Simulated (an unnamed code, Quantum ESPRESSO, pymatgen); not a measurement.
# Which functional reproduces the cell of NiS (Millerite)?, part 2 of 2

A determination of NiS (Millerite) (Canadian Mineralogist 12 253 1974; from the Crystallography Open Database) has the symmetry R3m by its coordinates and, in the standard setting, a = 9.6190 Å, c = 3.1499 Å; the temperature isn't stated. Of 1 other database entry left by a screen for date, conditions and known doubts (one for each paper, copies merged, outliers from papers on other subjects dropped), 1 agrees within 0.3 % on the edges; its volume differs by -0.5 %. The database also has entries of this formula in P6_3/mmc and P6_3mc, which weren't examined. The calculations give a static lattice, without the thermal and zero-point expansion that the measured cell holds, so a cell somewhat smaller than measured can be the better one. How near does each level of theory come, and at what cost?

Plane-wave DFT relaxations.

So far, conv a (Å): step 2 (PBEsol, the base run) 9.41; step 3 (LDA) 9.32.

**4. PBEsol+U (Ni 6 eV)**

Level of this step: DFT, PBEsol+U, plane waves, PAW files of the set soft_1, scalar-relativistic, ferromagnetic start, cell and ions relaxed at zero pressure, no thermal or zero-point expansion; PAW set soft_1 (unnamed code).

A Hubbard U on the d shell shifts its levels and weakens its share in the bonds.

File input.yaml:

```yaml
crystal:
  lattice:
    - [4.8095, 2.7767661197, 1.0499666667]
    - [-4.8095, 2.7767661197, 1.0499666667]
    - [0.0, -5.5535322393, 1.0499666667]
  atoms:
    - { symbol: Ni, position: [0.00019, 0.26362, 0.00019], spin: 1.0 }
    - { symbol: Ni, position: [0.00019, 0.00019, 0.26362], spin: 1.0 }
    - { symbol: Ni, position: [0.26362, 0.00019, 0.00019], spin: 1.0 }
    - { symbol: S, position: [0.7288, 0.3916, 0.7288] }
    - { symbol: S, position: [0.7288, 0.7288, 0.3916] }
    - { symbol: S, position: [0.3916, 0.7288, 0.7288] }
magnetization:
  spin_polarized: true
kpoints:
  mp_grid: { grid: [9, 9, 9] }
scf:
  occupations: { method: fermi_dirac, width: 0.05 }
hamiltonian:
  xc: pbesol
  pseudopotentials: { kind: paw, paw: { folder: soft_1 }, xc_functional: pbe }
  hubbard:
    sites: [{ species: Ni, l: d, u_eff: 6.0 }]
    projectors: ortho-atomic
relax:
  f_tol: 0.01
  max_steps: 60
  cell: { stress_tol: 0.02 }
output:
  forces: true
  stress: true
```

On the command line:

```bash
$ dft run input.yaml --threads 4 --pin off --max-ram 10240MiB --backend cpu --events-out ev --progress --plain --runs-dir out
```

Numbers of over 12 decimals in the logs are rounded to 6 here.

Log:

```text
[...]
Crystal: 6 atoms, lattice volume = 84.133 Å³
Basis set: ecut = 420 eV, 1659 PW (Γ), exchange–correlation on 80×80×80 points (8 copies of the dense FFT grid, shifted against one another)
Bands: 45, of which v1, the nominal top of the filled ones, is band 36 counted from 1 (35 counted from 0)
Symmetry: 6 space group operations
[...]
- [-1.1911585251146922e-19, -5.529440, 1.071161]
  atoms:
    - { symbol: Ni, position: [0.00607886, 0.267456, 0.00607886] }
    - { symbol: Ni, position: [0.00607886, 0.00607886, 0.267456] }
    - { symbol: Ni, position: [0.267456, 0.00607886, 0.00607886] }
    - { symbol: S, position: [0.724419, 0.384748, 0.724419] }
    - { symbol: S, position: [0.724419, 0.724419, 0.384748] }
    - { symbol: S, position: [0.384748, 0.724419, 0.724419] }
[key lines of the parts left out:]
SCF converged after 11 iterations
Magnetization: -2.1373 μB (34.9313 up, 37.0687 down)
Free energy (F): -20064.469506 eV
Fermi energy:    11.345407 eV
P = ⅓ Tr σ = -0.0032 GPa (-0.032 kbar)
```

Wall time 5.2 min (4 threads of Arm Neoverse V2, shared host); peak memory 2.6 GiB.

Conventional cell: a = 9.5773 Å (-0.43 %), c = 3.2135 Å (+2.02 %); volume 14.181 Å³ an atom; total moment 2.14 μB a primitive cell.

PBEsol+U (Ni 6 eV): volume error +1.1 %, against -6.0 % for PBEsol; the edges move by 3.87 % at most. The moment changes too, from 0.00 to 2.14 μB, and moment and volume are coupled.

**5. r2SCAN**

The meta-GGA r2SCAN adds the kinetic-energy density and is more flexible than a GGA; it wants a higher cutoff. The cutoff is 500 eV.

Changes to input.yaml since step 4:

```diff
@@ -19,7 +19,4 @@
 hamiltonian:
-  xc: pbesol
-  pseudopotentials: { kind: paw, paw: { folder: soft_1 }, xc_functional: pbe }
-  hubbard:
-    sites: [{ species: Ni, l: d, u_eff: 6.0 }]
-    projectors: ortho-atomic
+  xc: r2scan
+  pseudopotentials: { kind: paw, paw: { folder: soft_1 } }
 relax:
```

Log:

```text
[...]
Crystal: 6 atoms, lattice volume = 84.133 Å³
Basis set: ecut = 500 eV, 2145 PW (Γ), exchange–correlation on 180×180×180 points (64 copies of the dense FFT grid, shifted against one another)
Bands: 45, of which v1, the nominal top of the filled ones, is band 36 counted from 1 (35 counted from 0)
Symmetry: 6 space group operations
[...]
- [-4.757038, 2.746477, 1.042860]
    - [0, -5.492954, 1.042860]
  atoms:
    - { symbol: Ni, position: [0.00289371, 0.265590, 0.00289371] }
    - { symbol: Ni, position: [0.00289371, 0.00289371, 0.265590] }
    - { symbol: Ni, position: [0.265590, 0.00289371, 0.00289371] }
    - { symbol: S, position: [0.725920, 0.389983, 0.725920] }
    - { symbol: S, position: [0.725920, 0.725920, 0.389983] }
    - { symbol: S, position: [0.389983, 0.725920, 0.725920] }
[key lines of the parts left out:]
SCF converged after 17 iterations
Magnetization: 0.0000 μB (36.0000 up, 36.0000 down)
Free energy (F): -20256.022954 eV
Fermi energy:    12.650267 eV
P = ⅓ Tr σ = -0.0125 GPa (-0.125 kbar)
```

Run time: 4.6 min. Hardware: 4 threads; peak memory 1.1 GiB.

The PAW files were generated with PBE; the program regenerates their frozen core for this functional.

Conventional cell: a = 9.5141 Å (-1.09 %), c = 3.1286 Å (-0.68 %); volume 13.625 Å³ an atom; the starting moments died out.

r2SCAN: volume error -2.8 %, against -6.0 % for PBEsol; the edges move by 1.13 % at most.

**6. Side by side**

| run | Δa (%) | Δc (%) | c/a | ΔV (%) | largest atom shift from the start (Å) | wall time |
| --- | --- | --- | --- | --- | --- | --- |
| PBEsol | -2.16 | -1.78 | 0.3287 | -6.0 | 0.012 | 2.3 min |
| LDA | -3.16 | -2.54 | 0.3296 | -8.6 | 0.012 | 2.1 min |
| PBEsol+U (Ni 6 eV) | -0.43 | +2.02 | 0.3355 | +1.1 | 0.022 | 5.2 min |
| r2SCAN | -1.09 | -0.68 | 0.3288 | -2.8 | 0.010 | 4.6 min |

The measured c/a is 0.3275. Shifts are changes of fractional coordinates times the final cell. The unnamed code times are on 4 threads of Arm Neoverse V2, shared host.

**7. Summary of results**

```yaml
measured_volume: 14.022 Å³ an atom
range_over_the_levels_shown_base_settings: -8.6 to +1.1 %
a_pbesol_u_ni_6_ev: 9.5773 Å (measured 9.6190 Å)
c_pbesol_u_ni_6_ev: 3.2135 Å (measured 3.1499 Å)
```

Among the levels shown here at base settings, nearest the measured volume is PBEsol+U (Ni 6 eV) (+1.1 %) and furthest LDA (-8.6 %). Thermal and zero-point motion add to the measured volume, from a few tenths of a percent in stiff or open networks to a few percent in soft salts, soft metals and crystals of the lightest elements, and a static lattice lacks it, so the fair target lies somewhat below the measured value, by an amount that wasn't calculated. The other entries differ from the reference by up to 0.5 % in volume. The order among levels that lie close together is therefore not settled, and convergence was looked at for the base level at most. PBEsol adds 2.6 points of volume to LDA, and both lie below the measurement. The error isn't isotropic: the best volume hides -0.4 % on a and +2.0 % on c. The U moves the volume by +7.1 points, the total moment from 0.00 to 2.14 μB and the absolute one from 0.00 to 2.77 μB; what a given U does depends on the projectors. All magnetic runs start ferromagnetic and no other order was tried. Where the real compound is an antiferromagnet or a paramagnet, as most 3d oxides, halides and chalcogenides are, the errors mix the functional with the wrong order and are no fair test of it. No denser mesh was run at the base level, so convergence in that isn't shown. Among the unnamed-code levels shown, wall times run from 2.1 min (LDA) to 5.2 min (PBEsol+U (Ni 6 eV)); they depend on the number of relaxation steps and on a shared host as well as on the functional. The series held 16 more runs that this account leaves out, of which 6 used unsound settings on purpose and 3 others didn't finish. A further level at base settings is among them, so «nearest», «furthest» and the ranges hold for the levels shown alone.

[Logs are printed without paths, hosts, clocks, repeated set-up lines and the standing remarks that a program may print on its own settings, such as how far it seeks lower states.]

[Hosts, paths, dates, database ids (printed as entryN), source tags and the programs' standing remarks are cut or masked in the printed files.]

[Quantum ESPRESSO's closing line is left out.]

[This study's Quantum ESPRESSO runs used version 7.5.]
